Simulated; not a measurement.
# Collinear magnetic orders of EuAl2Ga2

Wanted: the moments of EuAl2Ga2 and the energy of each order that was tried.

Main program and level: unnamed code; PBE with U = 6 eV on Eu f; plane-wave spin-polarised DFT, collinear, default PAW files, self-consistent single point.

## Step 1: The structure

The structure is tetragonal, space group I4/mmm (No. 139). Conventional cell: a = 4.272 Å, b = 4.272 Å, c = 10.961 Å, α = 90.00°, β = 90.00°, γ = 90.00°. Nearest to Eu lie 8 Ga at 3.27 Å and 8 Al at 3.47 Å. Nearest to Al lie 4 Ga at 2.60 Å and 4 Al at 3.02 Å and 4 Eu at 3.47 Å. Nearest to Ga lie 1 Ga at 2.50 Å and 4 Al at 2.60 Å and 4 Eu at 3.27 Å. Farther neighbours are not listed.

As a file:

```cif
data_structure
_symmetry_space_group_name_H-M 'P 1'
_symmetry_Int_Tables_number 1
_cell_length_a 6.2581
_cell_length_b 6.2581
_cell_length_c 6.2581
_cell_angle_alpha 140.082
_cell_angle_beta 140.082
_cell_angle_gamma 57.728
_cell_volume 100.04
loop_
_atom_site_label
_atom_site_type_symbol
_atom_site_fract_x
_atom_site_fract_y
_atom_site_fract_z
_atom_site_occupancy
Eu1 Eu 0.00000 0.00000 0.00000 1
Al2 Al 0.75000 0.25000 0.50000 1
Al3 Al 0.25000 0.75000 0.50000 1
Ga4 Ga 0.61412 0.61412 0.00000 1
Ga5 Ga 0.38588 0.38588 0.00000 1
```

## Step 2: Run 1 (ferro +)

The first start has every moment pointing the same way.

Input file input.yaml:

```yaml
crystal:
  lattice:
    - [-2.1361520742, 2.1361520742, 5.4806055178]
    - [2.1361520742, -2.1361520742, 5.4806055178]
    - [2.1361520742, 2.1361520742, -5.4806055178]
  atoms:
    - { symbol: Eu, position: [0.0, 0.0, 0.0], spin: 7.0 }
    - { symbol: Al, position: [0.75, 0.25, 0.5] }
    - { symbol: Al, position: [0.25, 0.75, 0.5] }
    - { symbol: Ga, position: [0.61412168, 0.61412168, 0.0] }
    - { symbol: Ga, position: [0.38587832, 0.38587832, 0.0] }
magnetization:
  spin_polarized: true
kpoints:
  mp_grid: { grid: [12, 12, 12] }
hamiltonian:
  xc: pbe
  hubbard: { sites: [{ species: Eu, l: f, u_eff: 6.0 }] }
scf:
  occupations: { method: fermi_dirac, width: 0.05 }
checkpoint:
  write: ground.run
  compress: false
  write_wavefunctions: false
  write_every: 100000
```

On the command line:

```console
dft run input.yaml --threads 4 --pin off --max-ram 8192MiB --backend cpu --events-out ev --progress --plain --runs-dir out
```

Numbers of over 12 decimals in the logs are rounded to 6 here.

Log:

```text
basis.fft_grid_basis auto: the FFT boxes are laid along the combinations [[1, 0, 1], [0, 1, 1], [0, 0, 1]] of the cell's own vectors, 4.272, 4.272 and 6.258 Å long. The dense box has 30×30×45 points. Along the cell's own vectors, as sized, it would have 45×45×45, 2.25 times as many. Of the 16 symmetry operations that the crystal satisfies within crystal.symmetry.tolerance (time reversal apart; of a slab, those that k [...]
Eu: projections on atomic orbitals take those of the free atom [Kr 4d10] 4f7 5s2 5p6 5d0 6s2, of charge +0.00 (hamiltonian.pseudopotentials.projection_atoms); the dataset's partial waves leave at most 1.0e-3 of an orbital's norm unspanned inside its sphere
Al: projections on atomic orbitals take those of the free atom [Ne] 3s2 3p1, of charge +0.00 (hamiltonian.pseudopotentials.projection_atoms); the dataset's partial waves leave at most 3.3e-8 of an orbital's norm unspanned inside its sphere
Ga: projections on atomic orbitals take those of the free atom [Ar] 3d10 4s2 4p1, of charge +0.00 (hamiltonian.pseudopotentials.projection_atoms); the dataset's partial waves leave at most 1.1e-6 of an orbital's norm unspanned inside its sphere
Engine: dft, aarch64-unknown-linux-gnu
Pseudopotentials: kind: paw
Pseudopotential: Eu, paw, valence charge 17, recommended cutoff 420 eV (normal), Eu.paw
Pseudopotential: Al, paw, valence charge 3, recommended cutoff 420 eV (normal), Al.paw
Pseudopotential: Ga, paw, valence charge 13, recommended cutoff 420 eV (normal), Ga.paw
Functional definition: PBE
  parameter kappa = 0.804
  parameter beta = 0.066725
  exchange = pbe_x(kappa = kappa, mu = beta*pi^2/3)
  correlation = pbe_c(beta = beta)
Crystal: 5 atoms, lattice volume = 100.035 Å³
Basis set: ecut = 420 eV, 1971 PW (Γ), FFT grids on a1+a3, a2+a3, a3
Bands: 38, of which v1, the nominal top of the filled ones, is band 25 counted from 1 (24 counted from 0)
Symmetry: 16 space group operations
Space group: I4/mmm (ITA 139), of the structure as read, at distance tolerance 4.6e-5 Å
Magnetic group: BNS 139.531 (UNI 1191), of the structure as read, at distance tolerance 4.6e-5 Å
k-points: 163 of 1728
Non-local potential: Eu, projectors of the file, l = 0: 3, l = 1: 2, l = 2: 2, l = 3: 3
Non-local potential: Al, projectors of the file, l = 0: 2, l = 1: 2, l = 2: 1
Non-local potential: Ga, projectors of the file, l = 0: 2, l = 1: 2, l = 2: 3, l = 3: 1
PAW form: soft (Blöchl's): semilocal exchange-correlation on the pseudo side does not see the compensation charge
PAW one-centre angular grid: Eu, 590 points (default); XC on 64 Gauss nodes
PAW one-centre angular grid: Al, 110 points (default); XC on 64 Gauss nodes
PAW one-centre angular grid: Ga, 590 points (default); XC on 64 Gauss nodes
Initial density: superposition of atomic densities (chi_scale 0.1, normalization cell, long waves kept (reshape's long-wave potential 0.00 eV rms))
Initial wavefunctions: pseudopotential atomic-orbital guess
Functional: x = pbe(κ = 0.804, μ = 0.219515), c = pbe(β = 0.066725)
SCF iter   1: F=—  HF=-17408.052836 eV  |F-HF|=—  |Δ(HF+E_count)|=         —  Δρ=3.90e-2 (↑3.90e-2 ↓2.61e-2)  dr2=2.05e0  dr2_m=4.84e-1  M=6.995 μB ∫|m|=7.099 μB  β_m=0.30  ethr=3.10e-3  ⟨swp⟩=6.4  Hψ=56740  notcnv=0  defer=162
preconditioner: auto → Kerker (q_TF=auto, 2.422 Å⁻¹)  [metal: Δε(μ)=0.004 eV  Ē_g=14.381 eV  σ=0.050 eV  W_gap=0.02  n_scr=32 (ndim 8)  ℏωp=25.5 eV  f_vac=0.000  D(μ)=1.88/eV (n_scr^D=10)]
spin=Collinear: Kerker preconditioning applied to the charge; magnetization (m = ρ↑ − ρ↓) channel mixes plain (no charge-response kernel on spin).
SCF iter   2: F=—  HF=-17408.234738 eV  |F-HF|=—  |Δ(HF+E_count)|=   1.82e-1  Δρ=2.50e-2 (↑2.50e-2 ↓1.81e-2)  dr2=8.86e-1  dr2_m=2.13e-1  M=7.016 μB ∫|m|=7.140 μB  β_m=0.49  ethr=3.10e-3  ⟨swp⟩=3.5  Hψ=23513  notcnv=0  defer=1
SCF iter   3: F=—  HF=-17409.118466 eV  |F-HF|=—  |Δ(HF+E_count)|=   8.84e-1  Δρ=1.22e-2 (↑1.22e-2 ↓6.70e-3)  dr2=2.77e-1  dr2_m=2.83e-2  M=7.081 μB ∫|m|=7.234 μB  β_m=0.62  ethr=1.81e-3  ⟨swp⟩=3.3  Hψ=34274  notcnv=0
SCF iter   4: F=—  HF=-17409.265798 eV  |F-HF|=—  |Δ(HF+E_count)|=   1.47e-1  Δρ=2.41e-3 (↑2.23e-3 ↓2.41e-3)  dr2=1.45e-2  dr2_m=1.83e-3  M=7.102 μB ∫|m|=7.271 μB  β_m=0.69  ethr=5.65e-4  ⟨swp⟩=4.0  Hψ=35307  notcnv=0  defer=4
SCF iter   5: F=—  HF=-17409.280648 eV  |F-HF|=—  |Δ(HF+E_count)|=   1.48e-2  Δρ=1.44e-3 (↑1.44e-3 ↓9.26e-4)  dr2=3.05e-3  dr2_m=4.15e-4  M=7.089 μB ∫|m|=7.257 μB  β_m=0.85  ethr=2.96e-5  ⟨swp⟩=2.9  Hψ=24743  notcnv=0  defer=1
SCF iter   6: F=—  HF=-17409.285972 eV  |F-HF|=—  |Δ(HF+E_count)|=   5.32e-3  Δρ=8.12e-4 (↑8.12e-4 ↓6.89e-4)  dr2=1.58e-3  dr2_m=4.62e-5  M=7.086 μB ∫|m|=7.255 μB  β_m=0.74  ethr=6.22e-6  ⟨swp⟩=2.2  Hψ=23693  notcnv=0  defer=1
SCF iter   7: F=—  HF=-17409.285518 eV  |F-HF|=—  |Δ(HF+E_count)|=   4.55e-4  Δρ=3.93e-4 (↑3.93e-4 ↓1.61e-4)  dr2=3.49e-4  dr2_m=2.23e-5  M=7.086 μB ∫|m|=7.257 μB  β_m=0.87  ethr=3.22e-6  ⟨swp⟩=2.1  Hψ=18472  notcnv=0  defer=2
SCF iter   8: F=—  HF=-17409.285490 eV  |F-HF|=—  |Δ(HF+E_count)|=   2.80e-5  Δρ=2.56e-4 (↑2.56e-4 ↓4.80e-5)  dr2=5.70e-5  dr2_m=1.28e-5  M=7.089 μB ∫|m|=7.261 μB  β_m=0.94  ethr=7.12e-7  ⟨swp⟩=2.6  Hψ=23663  notcnv=0  defer=3
Initial density: handed on by an earlier stage of this run
iter 1 solved again at ethr=1.59e-7 eV; its pass at ethr=2.04e-6 eV (dr2=7.81e-5 eV) is discarded
SCF iter   1: F=—  HF=-17409.285513 eV  |F-HF|=—  |Δ(HF+E_count)|=         —  Δρ=1.38e-4 (↑1.38e-4 ↓4.80e-5)  dr2=2.21e-5  dr2_m=3.01e-6  M=7.088 μB ∫|m|=7.260 μB  ethr=1.59e-7  ⟨swp⟩=2.3  Hψ=95487  notcnv=0
iteration 1: the SCF starts in the orbital order of the open f shells that the search before it chose, by its bands or by converging an SCF in each of two, with that order's moments; no other order was found more than 0.2 meV higher (one found slightly lower counts as degenerate)
preconditioner: auto → Kerker (q_TF=auto, 2.422 Å⁻¹)  [metal: Δε(μ)=0.002 eV  Ē_g=15.110 eV  σ=0.050 eV  W_gap=0.01  n_scr=32 (ndim 8)  ℏωp=25.5 eV  f_vac=0.000  D(μ)=1.62/eV (n_scr^D=10)]
spin=Collinear: Kerker preconditioning applied to the charge; magnetization (m = ρ↑ − ρ↓) channel mixes plain (no charge-response kernel on spin).
SCF iter   2: F=—  HF=-17409.285531 eV  |F-HF|=—  |Δ(HF+E_count)|=   1.79e-5  Δρ=2.32e-4 (↑2.32e-4 ↓4.09e-5)  dr2=5.80e-5  dr2_m=9.41e-6  M=7.088 μB ∫|m|=7.261 μB  β_m=0.30  ethr=4.50e-8  ⟨swp⟩=2.2  Hψ=23271  notcnv=0
SCF iter   3: F=—  HF=-17409.285510 eV  |F-HF|=—  |Δ(HF+E_count)|=   2.10e-5  Δρ=5.52e-5 (↑5.52e-5 ↓2.60e-5)  dr2=9.60e-6  dr2_m=2.53e-7  M=7.089 μB ∫|m|=7.261 μB  β_m=0.33  ethr=4.50e-8  ⟨swp⟩=2.0  Hψ=20864  notcnv=0
SCF iter   4: F=—  HF=-17409.285509 eV  |F-HF|=—  |Δ(HF+E_count)|=   1.77e-6  Δρ=1.74e-5 (↑1.73e-5 ↓1.74e-5)  dr2=3.96e-6  dr2_m=2.17e-8  M=7.089 μB ∫|m|=7.261 μB  β_m=0.67  ethr=1.96e-8  ⟨swp⟩=1.5  Hψ=13516  notcnv=0
SCF iter   5: F=—  HF=-17409.285508 eV  |F-HF|=—  |Δ(HF+E_count)|=   9.46e-7  Δρ=8.14e-6 (↑8.14e-6 ↓4.23e-6)  dr2=2.60e-7  dr2_m=7.22e-9  M=7.089 μB ∫|m|=7.262 μB  β_m=0.77  ethr=8.09e-9  ⟨swp⟩=2.3  Hψ=17038  notcnv=0
iter 6 met the thresholds in force, and the SCF goes on: an eigenvalue changes by 1.11 meV, over its tolerance of 0.50 meV (output.eigenvalues, Limitations)
SCF iter   6: F=-17409.285508 eV  HF=-17409.285508 eV  |F-HF|=1.04e-7  |Δ(HF+E_count)|=   1.94e-8  Δρ=3.69e-6 (↑3.48e-6 ↓3.69e-6)  dr2=4.03e-8  dr2_m=5.57e-10  M=7.089 μB ∫|m|=7.262 μB  β_m=0.64  ethr=2.04e-10  ⟨swp⟩=4.8  Hψ=38086  notcnv=0
SCF iter   7: F=-17409.285508 eV  HF=-17409.285508 eV  |F-HF|=9.46e-11  |Δ(HF+E_count)|=   3.86e-8  Δρ=1.66e-6 (↑1.66e-6 ↓9.01e-7)  dr2=3.74e-9  dr2_m=9.56e-10  M=7.089 μB ∫|m|=7.262 μB  ethr=8.23e-11  ⟨swp⟩=1.5  Hψ=33557  notcnv=0
SCF 1 converged in 7 iterations: F = -17409.285508 eV  dr2 = 3.74e-9
  greatest PAW one-centre occupation: 1.000 electrons in one spin orbital (limit 2), on the Eu atom at site 0 (counted from 0), in its partial waves of l = 0
SCF converged after 15 iterations (8 of them in the search for the orbital order of the open f shells)
an eigenvalue changed by more than its tolerance at an iteration that met the thresholds in force, so the SCF went on 1 time: the last check found none over its tolerance
Magnetization: 7.0887 μB (28.0444 up, 20.9556 down)
Absolute magnetization: 7.2615 μB (∫|ρ↑−ρ↓|, with the PAW one-centre terms)
Spin contamination: 0.0403 ħ² per cell (⟨S²⟩ above its minimum at these occupations)
Per-site moments (μB) at R_I (Å): [(6.926705, 1.348760), (-0.012696, 1.074199), (-0.012696, 1.074199), (-0.010697, 1.032002), (-0.010697, 1.032002)]
Free energy (F): -17409.285508 eV
Harris-Foulkes:  -17409.285508 eV  (|F-HF|=9.46e-11)
Internal energy: -17409.272296 eV  (E = F + TS)
E sigma→0 (E₀):  -17409.278902 eV
Entropy (-TS):   -0.013212 eV (-2.642 meV/atom)
Fermi energy:    10.335180 eV
--- Per-component energies (eV) ---
  E_band       = -56.755012
  E_kinetic    = 631.188260
  E_local      = -6230.336546  (includes V_loc(G=0)·N_el)
  E_nonlocal   = 1341.888582
  E_hartree    = 2822.800583
  E_xc         = -397.267879
  E_vxc        = -379.967258  (∫ρ·V_xc dr)
  E_hubbard    = 0.182074  (on-site DFT+U / exact-exchange correction)
  E_vhub       = -20.517755  (the Hubbard potential's part of the band-sum identity)
  E_paw        = -11296.555853  (= ΣΔE_a)
  E_vpaw       = -1044.611738  (= ΣTr[D̂ρ^β])
  E_aug_tail   = -0.000225  (compensation charges beyond the density's cutoff)
  E_ewald      = -4281.171291
  E_smearing   = -0.013212  (= −TS)
  E_closure    = 0.000000  (closes the sum)
  Σ components = -17409.285508   (vs F -17409.285508, Δ=0.00e0)
--- Band table (eV; the first three rows and the last of 326) ---
  k-point 0 ↑: bands = [... 21 lower, 7.9953, 8.0768, 8.0768, 8.1179, 8.1268, 9.8844, 9.8959, 10.8289, ... 9 higher]
  k-point 1 ↑: bands = [... 21 lower, 8.0662, 8.0733, 8.0790, 8.1190, 8.1640, 9.4155, 10.0776, 10.5848, ... 9 higher]
  k-point 2 ↑: bands = [... 21 lower, 8.0634, 8.0887, 8.0981, 8.1181, 8.1765, 8.8168, 9.0135, 11.8859, ... 9 higher]
  k-point 162 ↓: bands = [... 21 lower, 11.2104, 11.2104, 11.4935, 13.1107, 13.4788, 14.6280, 14.6280, 14.6694, ... 9 higher]
Occupation matrices written to <dir>
```

Wall time 45 s (4 threads of Arm Neoverse V2, shared host); peak memory 1.3 GiB.

Site moment by atom:

```
atom  site moment (μB)
 Eu1              6.93
 Al2             -0.01
 Al3             -0.01
 Ga4             -0.01
 Ga5             -0.01
```

The run ends ferromagnetic, with moments up to 6.93 μB.

## Step 3: Order 2, typed as antiferro q=(0,1/2,0) +−

Wavevectors q are in fractions of the reciprocal vectors of the first cell as typed.

Now an order with opposed moments, at the same cutoff and smearing.

The cell is doubled to 10 atoms to hold this order.

input.yaml, the sections that differ from step 2:

```yaml
crystal:
  lattice:
    - [-2.1361520742, 2.1361520742, 5.4806055178]
    - [4.2723041484, -4.2723041484, 10.9612110356]
    - [2.1361520742, 2.1361520742, -5.4806055178]
  atoms:
    - { symbol: Eu, position: [0.0, 0.0, 0.0], spin: 7.0 }
    - { symbol: Eu, position: [0.0, 0.5, 0.0], spin: -7.0 }
    - { symbol: Al, position: [0.75, 0.125, 0.5] }
    - { symbol: Al, position: [0.75, 0.625, 0.5] }
    - { symbol: Al, position: [0.25, 0.375, 0.5] }
    - { symbol: Al, position: [0.25, 0.875, 0.5] }
    - { symbol: Ga, position: [0.61412168, 0.30706084, 0.0] }
    - { symbol: Ga, position: [0.61412168, 0.80706084, 0.0] }
    - { symbol: Ga, position: [0.38587832, 0.19293916, 0.0] }
    - { symbol: Ga, position: [0.38587832, 0.69293916, 0.0] }
kpoints:
  mp_grid: { grid: [12, 6, 12] }
# magnetization, hamiltonian, scf, checkpoint: as in step 2
```

Log:

```text
basis.fft_grid_basis auto: the FFT boxes are laid along the combinations [[1, 0, 1], [0, 1, 2], [0, 0, 1]] of the cell's own vectors, 4.272, 8.545 and 6.258 Å long. The dense box has 30×60×45 points. Along the cell's own vectors, as sized, it would have 45×90×45, 2.25 times as many. Of the 4 symmetry operations that the crystal satisfies within crystal.symmetry.tolerance (time reversal apart; of a slab, those that ke [...]
Eu: projections on atomic orbitals take those of the free atom [Kr 4d10] 4f7 5s2 5p6 5d0 6s2, of charge +0.00 (hamiltonian.pseudopotentials.projection_atoms); the dataset's partial waves leave at most 1.0e-3 of an orbital's norm unspanned inside its sphere
Al: projections on atomic orbitals take those of the free atom [Ne] 3s2 3p1, of charge +0.00 (hamiltonian.pseudopotentials.projection_atoms); the dataset's partial waves leave at most 3.3e-8 of an orbital's norm unspanned inside its sphere
Ga: projections on atomic orbitals take those of the free atom [Ar] 3d10 4s2 4p1, of charge +0.00 (hamiltonian.pseudopotentials.projection_atoms); the dataset's partial waves leave at most 1.1e-6 of an orbital's norm unspanned inside its sphere
Engine: dft, aarch64-unknown-linux-gnu
Pseudopotentials: kind: paw
Pseudopotential: Eu, paw, valence charge 17, recommended cutoff 420 eV (normal), Eu.paw
Pseudopotential: Al, paw, valence charge 3, recommended cutoff 420 eV (normal), Al.paw
Pseudopotential: Ga, paw, valence charge 13, recommended cutoff 420 eV (normal), Ga.paw
Functional definition: PBE
  parameter kappa = 0.804
  parameter beta = 0.066725
  exchange = pbe_x(kappa = kappa, mu = beta*pi^2/3)
  correlation = pbe_c(beta = beta)
Crystal: 10 atoms, lattice volume = 200.070 Å³
Basis set: ecut = 420 eV, 3925 PW (Γ), FFT grids on a1+a3, a2+2a3, a3
Bands: 71, of which v1, the nominal top of the filled ones, is band 49 counted from 1 (48 counted from 0)
Symmetry: 4 space group operations
Space group: C2/m (ITA 12), of the structure as read, at distance tolerance 5.8e-5 Å
Magnetic group: BNS 12.63 (UNI 70), of the structure as read, at distance tolerance 5.8e-5 Å
k-points: 242 of 864
Non-local potential: Eu, projectors of the file, l = 0: 3, l = 1: 2, l = 2: 2, l = 3: 3
Non-local potential: Al, projectors of the file, l = 0: 2, l = 1: 2, l = 2: 1
Non-local potential: Ga, projectors of the file, l = 0: 2, l = 1: 2, l = 2: 3, l = 3: 1
PAW form: soft (Blöchl's): semilocal exchange-correlation on the pseudo side does not see the compensation charge
PAW one-centre angular grid: Eu, 590 points (default); XC on 64 Gauss nodes
PAW one-centre angular grid: Al, 110 points (default); XC on 64 Gauss nodes
PAW one-centre angular grid: Ga, 590 points (default); XC on 64 Gauss nodes
Initial density: superposition of atomic densities (chi_scale 0.1, normalization cell, long waves kept (reshape's long-wave potential 0.00 eV rms))
[...]
SCF iter   3: F=—  HF=-34817.736720 eV  |F-HF|=—  |Δ(HF+E_count)|=   9.53e-1  Δρ=1.51e-2 (↑1.51e-2 ↓1.51e-2)  dr2=1.09e0  dr2_m=1.61e-1  M=0.000 μB ∫|m|=14.337 μB  β_m=0.48  ethr=1.22e-3  ⟨swp⟩=2.7  Hψ=49666  notcnv=0  defer=14
SCF iter   4: F=—  HF=-34818.524021 eV  |F-HF|=—  |Δ(HF+E_count)|=   7.87e-1  Δρ=5.34e-3 (↑5.34e-3 ↓5.34e-3)  dr2=1.96e-1  dr2_m=1.87e-2  M=-0.000 μB ∫|m|=14.451 μB  β_m=0.65  ethr=1.11e-3  ⟨swp⟩=4.0  Hψ=94265  notcnv=0  defer=15
SCF iter   5: F=—  HF=-34818.559042 eV  |F-HF|=—  |Δ(HF+E_count)|=   3.50e-2  Δρ=2.25e-3 (↑2.25e-3 ↓2.24e-3)  dr2=3.61e-2  dr2_m=1.92e-3  M=-0.000 μB ∫|m|=14.442 μB  β_m=0.58  ethr=2.00e-4  ⟨swp⟩=5.0  Hψ=85946  notcnv=0  defer=16
SCF iter   6: F=—  HF=-34818.558832 eV  |F-HF|=—  |Δ(HF+E_count)|=   2.10e-4  Δρ=7.70e-4 (↑7.70e-4 ↓7.70e-4)  dr2=5.89e-3  dr2_m=3.66e-5  M=0.000 μB ∫|m|=14.424 μB  β_m=0.79  ethr=3.68e-5  ⟨swp⟩=3.0  Hψ=65926  notcnv=0  defer=5
SCF iter   7: F=—  HF=-34818.564842 eV  |F-HF|=—  |Δ(HF+E_count)|=   6.01e-3  Δρ=8.92e-4 (↑8.90e-4 ↓8.92e-4)  dr2=3.55e-3  dr2_m=5.79e-4  M=-0.000 μB ∫|m|=14.411 μB  β_m=0.79  ethr=6.01e-6  ⟨swp⟩=3.0  Hψ=69651  notcnv=0  defer=7
SCF iter   8: F=—  HF=-34818.564898 eV  |F-HF|=—  |Δ(HF+E_count)|=   5.58e-5  Δρ=4.10e-4 (↑4.10e-4 ↓4.08e-4)  dr2=8.71e-4  dr2_m=1.38e-4  M=-0.000 μB ∫|m|=14.413 μB  β_m=0.78  ethr=3.62e-6  ⟨swp⟩=2.0  Hψ=64215  notcnv=0
SCF iter   9: F=—  HF=-34818.565176 eV  |F-HF|=—  |Δ(HF+E_count)|=   2.78e-4  Δρ=1.98e-4 (↑1.94e-4 ↓1.98e-4)  dr2=1.97e-4  dr2_m=3.47e-5  M=0.000 μB ∫|m|=14.413 μB  β_m=0.80  ethr=8.88e-7  ⟨swp⟩=2.1  Hψ=63226  notcnv=0
Initial density: handed on by an earlier stage of this run
iter 1 solved again at ethr=3.19e-7 eV; its pass at ethr=1.02e-6 eV (dr2=3.13e-4 eV) is discarded
SCF iter   1: F=—  HF=-34818.565224 eV  |F-HF|=—  |Δ(HF+E_count)|=         —  Δρ=2.82e-4 (↑2.78e-4 ↓2.82e-4)  dr2=3.73e-4  dr2_m=7.20e-5  M=0.000 μB ∫|m|=14.412 μB  ethr=3.19e-7  ⟨swp⟩=4.7  Hψ=267226  notcnv=0  defer=9
iteration 1: the SCF starts in the orbital order of the open f shells that the search before it chose, by its bands or by converging an SCF in each of two, with that order's moments; no other order was found more than 0.2 meV higher (one found slightly lower counts as degenerate)
preconditioner: auto → Kerker (q_TF=auto, 2.422 Å⁻¹)  [metal: Δε(μ)=0.006 eV  Ē_g=14.263 eV  σ=0.050 eV  W_gap=0.03  n_scr=56 (ndim 8)  ℏωp=25.5 eV  f_vac=0.000  D(μ)=2.83/eV (n_scr^D=14)]
spin=Collinear: Kerker preconditioning applied to the charge; magnetization (m = ρ↑ − ρ↓) channel mixes plain (no charge-response kernel on spin).
SCF iter   2: F=—  HF=-34818.565927 eV  |F-HF|=—  |Δ(HF+E_count)|=         —  Δρ=4.73e-4 (↑4.65e-4 ↓4.73e-4)  dr2=1.79e-3  dr2_m=1.31e-4  M=-0.000 μB ∫|m|=14.418 μB  β_m=0.30  ethr=3.19e-7  ⟨swp⟩=2.9  Hψ=72029  notcnv=0  defer=2
Mixer restart at iter 2: flushing history
SCF iter   3: F=—  HF=-34818.565375 eV  |F-HF|=—  |Δ(HF+E_count)|=   5.52e-4  Δρ=1.79e-4 (↑1.77e-4 ↓1.79e-4)  dr2=5.75e-4  dr2_m=8.18e-6  M=-0.000 μB ∫|m|=14.417 μB  β_m=0.36  ethr=3.19e-7  ⟨swp⟩=2.0  Hψ=65720  notcnv=0  defer=2
SCF iter   4: F=—  HF=-34818.565255 eV  |F-HF|=—  |Δ(HF+E_count)|=   1.20e-4  Δρ=6.90e-5 (↑6.90e-5 ↓6.90e-5)  dr2=1.76e-4  dr2_m=3.79e-7  M=-0.000 μB ∫|m|=14.416 μB  β_m=0.68  ethr=3.19e-7  ⟨swp⟩=2.0  Hψ=51369  notcnv=0  defer=7
Error: SIGTERM received: cancelled by the caller after 4 completed SCF iterations
```

Elapsed: 4.2 min, on 4 threads; peak memory 5 GiB.

The run was cut off at its time limit.

The program's message: “Error: SIGTERM received: cancelled by the caller after 4 completed SCF iterations”

(Part 1 of 2 ends here.)

[Logs and program files are shortened in this print: banners, set-up blocks, solver, clock and traceback lines can be left out without a mark of their own.]

[Logs are printed without paths, hosts, clocks, repeated set-up lines and the standing remarks that a program may print on its own settings, such as how far it seeks lower states.]

[Hosts, paths, dates, database ids (printed as entryN), source tags and the programs' standing remarks are cut or masked in the printed files.]

[Where a cell is said to come from a database of computed structures, the database is the Materials Project.]
